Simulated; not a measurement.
## GaSe: what the settings do to the optical spectrum

Aim: to see which settings the spectrum of GaSe depends on, and what each costs. The cell comes from an older database entry, whose edges can differ from later determinations, mostly by under a per cent.

Main program and level: unnamed code; DFT, PBE, plane-wave PAW, default files, scalar-relativistic, independent-particle optical response without local fields.

Report form: the programs' logs are mostly left out.

The database entry behind the starting cell differs from later determinations by our own check (a about 0.4 % short), so it need not match the best structure at ambient conditions.

## 1. The starting structure

Symmetry: P6_3/mmc, No. 194, hexagonal system. The conventional cell has a = 3.742 Å, b = 3.742 Å, c = 15.919 Å, α = 90.00°, β = 90.00°, γ = 120.00°. Nearest to Se lie 3 Ga at 2.48 Å. Nearest to Ga lie 1 Ga at 2.32 Å and 3 Se at 2.48 Å. Farther neighbours and most contacts between anions are not listed.

Structure file:

```cif
data_structure
_symmetry_space_group_name_H-M 'P 1'
_symmetry_Int_Tables_number 1
_cell_length_a 3.7420
_cell_length_b 3.7420
_cell_length_c 15.9190
_cell_angle_alpha 90.000
_cell_angle_beta 90.000
_cell_angle_gamma 120.000
_cell_volume 193.04
loop_
_atom_site_label
_atom_site_type_symbol
_atom_site_fract_x
_atom_site_fract_y
_atom_site_fract_z
_atom_site_occupancy
Se1 Se 0.66667 0.33333 0.40000 1
Se2 Se 0.33333 0.66667 0.90000 1
Se3 Se 0.66667 0.33333 0.10000 1
Se4 Se 0.33333 0.66667 0.60000 1
Ga5 Ga 0.66667 0.33333 0.82300 1
Ga6 Ga 0.33333 0.66667 0.32300 1
Ga7 Ga 0.66667 0.33333 0.67700 1
Ga8 Ga 0.33333 0.66667 0.17700 1
```

## 2. Spectrum

The spectrum is a sum over vertical transitions between filled and empty bands at the fixed density, so many empty bands are needed.

input.yaml

```yaml
crystal:
  lattice:
    - [3.742, 0.0, 0.0]
    - [-1.871, 3.240667061, 0.0]
    - [0.0, 0.0, 15.919]
  atoms:
    - { symbol: Se, position: [0.6666666667, 0.3333333333, 0.4] }
    - { symbol: Se, position: [0.3333333333, 0.6666666667, 0.9] }
    - { symbol: Se, position: [0.6666666667, 0.3333333333, 0.1] }
    - { symbol: Se, position: [0.3333333333, 0.6666666667, 0.6] }
    - { symbol: Ga, position: [0.6666666667, 0.3333333333, 0.823] }
    - { symbol: Ga, position: [0.3333333333, 0.6666666667, 0.323] }
    - { symbol: Ga, position: [0.6666666667, 0.3333333333, 0.677] }
    - { symbol: Ga, position: [0.3333333333, 0.6666666667, 0.177] }
kpoints:
  mp_grid: { grid: [7, 7, 2] }
scf:
  occupations: { method: fixed }
hamiltonian:
  xc: pbe
  pseudopotentials: { kind: paw }
output:
  optics:
    e_range: [0, 14]
    de: 0.05
    sigma: 0.1
    nscf_kmesh: { grid: [9, 9, 2] }
    bands: { spectra_wanted_up_to: 14 }
```

Launch:

```
$ dft run input.yaml --threads 4 --pin off --max-ram 8192MiB --backend cpu --events-out ev --progress --plain --runs-dir out
```

The job ended after 97 s (4 threads of Intel Xeon Platinum 8252C at 3.80GHz (Skylake/Cascade Lake), shared host; peak memory 2.3 GiB).

Numbers from this step:

```
electronic dielectric constant ε∞, mean over x, y and z (by symmetry where fewer were run)                                                          : 8.931
absorption onset, first axis (α over 10⁴ cm⁻¹, or the direct gap if that lies higher)                                                               : 2.140 eV
main peak of Im epsilon, first axis                                                                                                                 : 4.226 eV
photocurrent from vertical transitions in a film 500 nm thick on a perfect mirror (two passes), AM1.5G, no front reflection, all carriers collected : 13.77 mA/cm²
least direct gap on the mesh                                                                                                                        : 1.214 eV
bands summed                                                                                                                                        : 120
spectra valid up to                                                                                                                                 : 21.81 eV
program's estimate of the k-sum error in Im epsilon                                                                                                 : 0.05 %
electrons in the f-sum                                                                                                                              : 40.23
```

The Im ε has structure finer than the step of the table below, so its rows give means over 0.5 eV, whole bins alone (the curve runs from 0 to 14 eV). Peaks (eV: height): E ∥ x or y 4.25: 28.8, 6.45: 11.6; E ∥ z 3.90: 18.4, 6.10: 12.1.

Im ε against photon energy; means over each step:

| photon energy (eV) | E ∥ x or y | E ∥ z |
| --- | --- | --- |
| 0.5 | 0 | 0 |
| 1.0 | 7.8e-5 | 0.0497 |
| 1.5 | 0.0159 | 0.918 |
| 2.0 | 0.184 | 1.26 |
| 2.5 | 1.07 | 1.53 |
| 3.0 | 3.59 | 4.60 |
| 3.5 | 8.01 | 13.9 |
| 4.0 | 22.5 | 15.8 |
| 4.5 | 22.0 | 10.8 |
| 5.0 | 11.2 | 8.17 |
| 5.5 | 8.04 | 9.82 |
| 6.0 | 7.63 | 11.1 |
| 6.5 | 10.6 | 8.46 |
| 7.0 | 6.41 | 5.30 |
| 7.5 | 4.05 | 3.51 |
| 8.0 | 3.30 | 2.75 |
| 8.5 | 2.42 | 2.51 |
| 9.0 | 2.43 | 3.29 |
| 9.5 | 2.11 | 3.02 |
| 10.0 | 1.69 | 2.70 |
| 10.5 | 1.56 | 1.76 |
| 11.0 | 1.39 | 1.52 |
| 11.5 | 1.06 | 1.40 |
| 12.0 | 0.816 | 1.19 |
| 12.5 | 0.709 | 1.02 |
| 13.0 | 0.638 | 0.893 |
| 13.5 | 0.498 | 0.720 |

## 3. Functional LDA

Another local or semilocal functional on the same cell shows how much of the result is the choice of functional.

This step: DFT, LDA, plane-wave PAW, default files, scalar-relativistic, independent-particle optical response without local fields.

input.yaml, as its differences from that of step 2:

```diff
@@ -19,3 +19,3 @@
 hamiltonian:
-  xc: pbe
+  xc: lda
   pseudopotentials: { kind: paw }
```

The job ended after 1.7 min (4 threads; peak memory 2.3 GiB; 5.9 min of CPU time).

This step gave:

| Quantity | Value |
| --- | --- |
| electronic dielectric constant ε∞, mean over x, y and z (by symmetry where fewer were run) | 9.472 |
| absorption onset, first axis (α over 10⁴ cm⁻¹, or the direct gap if that lies higher) | 1.906 eV |
| main peak of Im epsilon, first axis | 4.104 eV |
| photocurrent from vertical transitions in a film 500 nm thick on a perfect mirror (two passes), AM1.5G, no front reflection, all carriers collected | 19.47 mA/cm² |
| least direct gap on the mesh | 0.9776 eV |
| spectra valid up to | 21.65 eV |
| electrons in the f-sum | 40.18 |

The Im ε, E ∥ x or y has structure finer than the step of the table below, so its rows give means over 0.5 eV, whole bins alone (the curve runs from 0 to 14 eV). Peaks (eV: height): base run 4.25: 28.8, 6.45: 11.6; functional LDA 4.10: 29.9, 6.35: 11.6.

The runs together, line E ∥ x or y. Im ε, E ∥ x or y against photon energy; means over each step:

| photon energy (eV) | base run | functional LDA |
| --- | --- | --- |
| 0.5 | 0 | 0 |
| 1.0 | 7.8e-5 | 0.00366 |
| 1.5 | 0.0159 | 0.0522 |
| 2.0 | 0.184 | 0.592 |
| 2.5 | 1.07 | 1.56 |
| 3.0 | 3.59 | 4.64 |
| 3.5 | 8.01 | 11.4 |
| 4.0 | 22.5 | 26.0 |
| 4.5 | 22.0 | 19.0 |
| 5.0 | 11.2 | 10.2 |
| 5.5 | 8.04 | 7.69 |
| 6.0 | 7.63 | 8.49 |
| 6.5 | 10.6 | 10.3 |
| 7.0 | 6.41 | 5.65 |
| 7.5 | 4.05 | 3.80 |
| 8.0 | 3.30 | 3.15 |
| 8.5 | 2.42 | 2.34 |
| 9.0 | 2.43 | 2.39 |
| 9.5 | 2.11 | 1.99 |
| 10.0 | 1.69 | 1.67 |
| 10.5 | 1.56 | 1.50 |
| 11.0 | 1.39 | 1.37 |
| 11.5 | 1.06 | 1.00 |
| 12.0 | 0.816 | 0.801 |
| 12.5 | 0.709 | 0.676 |
| 13.0 | 0.638 | 0.613 |
| 13.5 | 0.498 | 0.485 |

ε∞ goes from 8.93 to 9.47, the least direct gap goes from 1.21 to 0.978 eV, the onset goes from 2.14 to 1.91 eV and the main peak goes from 4.23 to 4.10 eV, at about the same cost.

## 4. Spin-orbit coupling

Spin-orbit coupling splits p, d and f bands, most on heavy atoms, and doubles the states to solve for.

This step: DFT, PBE, plane-wave PAW, default files, with spin-orbit coupling, independent-particle optical response without local fields.

input.yaml, as its differences from that of step 3:

```diff
@@ -19,4 +19,7 @@
 hamiltonian:
-  xc: lda
-  pseudopotentials: { kind: paw }
+  xc: pbe
+  pseudopotentials: { kind: paw_fr }
+magnetization:
+  noncollinear: true
+  spin_orbit: true
 output:
```

Wall time 14 min (4 threads); peak memory 4.2 GiB.

The run was cut off at the time limit after its SCF cycle had converged; no result of it is taken.

## 5. What came out

| Quantity | Value |
| --- | --- |
| electronic dielectric constant ε∞, mean over x, y and z (by symmetry where fewer were run) (independent particles) | 8.93 |
| absorption onset, first axis (α over 10⁴ cm⁻¹, or the direct gap if that lies higher) | 2.14 eV |
| main peak of Im epsilon, first axis | 4.23 eV |
| photocurrent from vertical transitions in a film 500 nm thick on a perfect mirror (two passes), AM1.5G, no front reflection, all carriers collected | 13.8 mA/cm² |

**Reading.** ε∞ moves in “functional LDA” (+6 %). The absorption coefficient passes 10⁴ cm⁻¹ only at 2.14 eV, 0.93 eV above the least direct gap: the lowest transitions are weak or forbidden for this polarisation, or few states take part. Excitons and phonon-assisted transitions are missing, and so are local fields; PBE gaps are as a rule too small, which pulls the onset down and ε∞ up. In the base run ε includes the program's bounded estimate of what the bands above those summed add. Besides steps told in other documents, this task had 1 step that ran out of time; those not told in a step above aren't shown.

[Logs are printed without paths, hosts, clocks, repeated set-up lines and the standing remarks that a program may print on its own settings, such as how far it seeks lower states.]

[Hosts, paths, dates, database ids (printed as entryN), source tags and the programs' standing remarks are cut or masked in the printed files.]
